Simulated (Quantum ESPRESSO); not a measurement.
# ZnSe (Stilleite): phonons by level of theory, part 2 of 2

Wanted: the same phonon run on ZnSe (Stilleite) at several levels.

Quantum ESPRESSO 7.5; DFT LDA, scalar-relativistic, plane waves, GBRV ultrasoft pseudopotentials.

So far, final volume (Å³): step 3 (relaxation) 43.2; step 8 (PBE GBRV ultrasoft) 47.0; step 15 (PBEsol GBRV ultrasoft) 44.7.

## (17) Linear response at Γ, PBEsol, GBRV ultrasoft

It starts from a fresh copy of the ground state of step 16.

Contents of ph.in:

```
phonons
 &inputph
    prefix='x',
    outdir='./tmp',
    fildyn='g.dyn',
    tr2_ph=1.0d-18,
    epsil=.true.,
 /
0.000000000000 0.000000000000 0.000000000000
```

Command:

```bash
OMP_NUM_THREADS=1 mpirun -n 4 ph.x -nk 4 -in ph.in > ph.out
```

Wall time 2.5 min (4 MPI ranks of Intel Xeon at 2.70GHz, shared host); 10 min of CPU time.

Numbers from this step:

```
miss of the charge sum rule                                       : 0.05034 e
largest acoustic frequency at the zone centre before the sum rule : -18.26 cm⁻¹
highest optical zone-centre mode (no LO-TO term)                  : 208.9 cm⁻¹
lowest optical zone-centre mode                                   : 208.9 cm⁻¹
mean high-frequency dielectric constant                           : 8.23
largest Born charge in size (third of the trace)                  : 2.076 e
```

Born charge (rows field, columns displacement), before the sum rule (e), principal values of the symmetric part by kind of site:

```
atom  atoms with these values    low  middle   high   mean
 Zn1                        1   2.03    2.03   2.03   2.03
 Se2                        1  -2.08   -2.08  -2.08  -2.08
```

In full for Zn1:

```
2.03 0.00 0.00
0.00 2.03 0.00
0.00 0.00 2.03
```

The acoustic modes at Γ come out as far as 18.3 cm⁻¹ from zero, where they should vanish, a sizeable error of basis and grid or of the response kernel of this functional; the Born charges miss their sum rule by 0.050 e, too much: mesh or cutoff is short for the field response.

## (18) Zone-centre analysis, PBEsol, GBRV ultrasoft

Contents of dynmat.in:

```
 &input
    fildyn='g.dyn',
    asr='simple',
    fileig='dynmat.eig',
    lperm=.true.,
 /
```

Command:

```bash
dynmat.x -in dynmat.in > dynmat.out
```

Run time: 0.7 s. Hardware: 1 thread.

Read from the output:

| Quantity | Value |
| --- | --- |
| highest optical zone-centre mode (no LO-TO term) | 209.7 cm⁻¹ |
| lowest optical zone-centre mode | 209.7 cm⁻¹ |
| mean static dielectric constant | 11.18 |

Unit eigenvectors of the mass-weighted matrix after the sum rule; no LO-TO term. The modes at Γ (shares of kinetic energy by element, %):

```
mode  frequency (cm⁻¹)  symmetry  Zn %  Se %
   1               0.0  acoustic    45    55
   2               0.0  acoustic    45    55
   3               0.0  acoustic    45    55
   4             209.7        T2    55    45
   5             209.7        T2    55    45
   6             209.7        T2    55    45
```

With PBEsol and GBRV ultrasoft the highest optical mode lies at 210 cm⁻¹, -3.9 % from the first level, in a cell 3.4 % larger.

## (19) A frozen mode, PBEsol, GBRV ultrasoft

Contents of frozen.in:

```
 &control
    calculation='scf',
    prefix='x',
    outdir='./tmp',
    pseudo_dir='./pseudo',
    tprnfor=.true.,
 /
 &system
    ibrav=0,
    nat=2,
    ntyp=2,
    ecutwfc=45.0,
    ecutrho=270.0,
    occupations='fixed',
    nbnd=15,
 /
 &electrons
    conv_thr=1.0d-11,
    mixing_beta=0.7,
    electron_maxstep=100,
 /
ATOMIC_SPECIES
 Zn     65.3800  Zn.upf
 Se     78.9710  Se.upf
CELL_PARAMETERS angstrom
     0.000000000    2.816115310    2.816115310
     2.816115310    0.000000000    2.816115310
     2.816115310    2.816115310    0.000000000
ATOMIC_POSITIONS crystal
 Zn    -0.002663243   0.002663243   0.002663243
 Se     0.252205046   0.247794954   0.247794954
K_POINTS automatic
 8 8 8 0 0 0
```

Command:

```bash
OMP_NUM_THREADS=1 mpirun -n 4 pw.x -nk 4 -in frozen.in > frozen.out
```

Run time: 19 s. Hardware: 4 MPI ranks; 75 s of CPU time.

Numbers from this step:

- gap on the k-mesh: 1.206 eV
- frequency from the forces: 209.7 cm⁻¹
- frequency from linear response: 209.7 cm⁻¹

The forces give 209.7 cm⁻¹ against 209.7 cm⁻¹ from linear response after the sum rule and 208.9 cm⁻¹ before it.

## (20) Modes along a direction of q (0 0 1)

Contents of dynmat.in:

```
 &input
    fildyn='g.dyn',
    asr='simple',
    fileig='dynmat.eig',
    q(1)=0.0,
    q(2)=0.0,
    q(3)=1.0,
 /
```

Command:

```bash
dynmat.x -in dynmat.in > dynmat.out
```

Wall time 0.67 s (1 thread).

This step gave:

```yaml
highest_mode_moved_by_the_lo_to_term: 244.4 cm⁻¹
```

Zone-centre frequencies as printed; negative means imaginary. Modes:

```
mode  frequency (cm⁻¹)
   1                 0
   2                 0
   3                 0
   4             209.7
   5             209.7
   6             244.4
```

The field moves one mode, from 210 to 244 cm⁻¹; the others stay.

## (21) All levels side by side

Simple sum rule. Levels:

```
functional      potentials  ecutwfc (Ry)  k mesh  volume (Å³/atom)  pressure (GPa)  gap (eV)  optical mode 1 (cm⁻¹)  optical mode 2 (cm⁻¹)  optical mode 3 (cm⁻¹)  mean ε∞  CPU time (s)
       LDA  GBRV ultrasoft            45   8x8x8             21.61           -0.23     1.235                  218.3                  218.3                  218.3    8.402           638
       PBE  GBRV ultrasoft            45   8x8x8             23.55           -0.15     1.148                  195.2                  195.2                  195.2    8.249         756.5
    PBEsol  GBRV ultrasoft            45   8x8x8             22.33           -0.12     1.236                  209.7                  209.7                  209.7     8.23         640.1
```

## (22) Outcome

```yaml
space_group_after_relaxation: F-43m
volume_per_atom: 21.6 Å³
gap_on_the_k_mesh: 1.23 eV
highest_optical_zone_centre_mode_no_lo_to_term: 218.3 cm⁻¹
highest_mode_moved_by_the_lo_to_term_probably_not_converged_in_the_k_mesh: 251.0 cm⁻¹
mean_high_frequency_dielectric_constant_probably_not_converged_in_the_k_mesh: 8.40
largest_born_charge_in_size_third_of_the_trace_probably_not_converged_in_the_k_mesh: 2.04 e
mean_static_dielectric_constant_probably_not_converged_in_the_k_mesh: 11.1
imaginary_optical_modes_at_the_zone_centre_first_level_no_q_mesh_in_this_session: none
highest_listed_optical_mode_lda_with_gbrv_ultrasoft: 218.3 cm⁻¹
highest_listed_optical_mode_pbe_with_gbrv_ultrasoft: 195.2 cm⁻¹
highest_listed_optical_mode_pbesol_with_gbrv_ultrasoft: 209.7 cm⁻¹
```

What this shows: Counted from their means, the levels span 8.6 % in volume and 11.1 % in the highest listed mode. Levels with a larger cell give a softer mode. At the LDA level the optical modes of ZnSe (Stilleite) at the zone centre (no LO-TO term) lie at 218 cm⁻¹. Along the directions run, the highest mode that the macroscopic field moves lies at 251 cm⁻¹. Lattice motion raises the mean dielectric constant from 8.402 to 11.10. The Born charges miss their sum rule by 0.056 e, a sign that the k mesh or the cutoff is short for the field response. ε∞, the Born charges and what follows from them are probably not converged in the k mesh. The Lyddane-Sachs-Teller relation holds: (ωLO/ωTO)² is 1.32 and ε₀/ε∞ is 1.32. These are harmonic frequencies at zero temperature: anharmonic shifts and linewidths and thermal expansion are left out.

Comparison with the measured values:

| quantity | measured | LDA GBRV ultrasoft, Quantum ESPRESSO | PBE GBRV ultrasoft, Quantum ESPRESSO | PBEsol GBRV ultrasoft, Quantum ESPRESSO |
| --- | --- | --- | --- | --- |
| Raman mode, TO (cm⁻¹) | 207 | 218 (+5.5 %) | 195 (-5.7 %) | 210 (+1.3 %) |

Measured values from arxiv:2008.07187 (2020).

How well it matches: The Raman mode is off by +5.5 % at LDA GBRV ultrasoft, Quantum ESPRESSO: fair agreement. Of the levels listed, nearest comes PBEsol GBRV ultrasoft, Quantum ESPRESSO (+1.3 %). The grades are ours: good and fair within 3 and 7 % for the Raman mode. Zero-point motion and thermal expansion are not in the computed Raman mode. Limits of convergence are named above.

[Host names and launcher messages were left out of these logs when they were recorded.]

[Logs are printed without paths, hosts, clocks, repeated set-up lines and the standing remarks that a program may print on its own settings, such as how far it seeks lower states.]

[Hosts, paths, dates, database ids (printed as entryN), source tags and the programs' standing remarks are cut or masked in the printed files.]
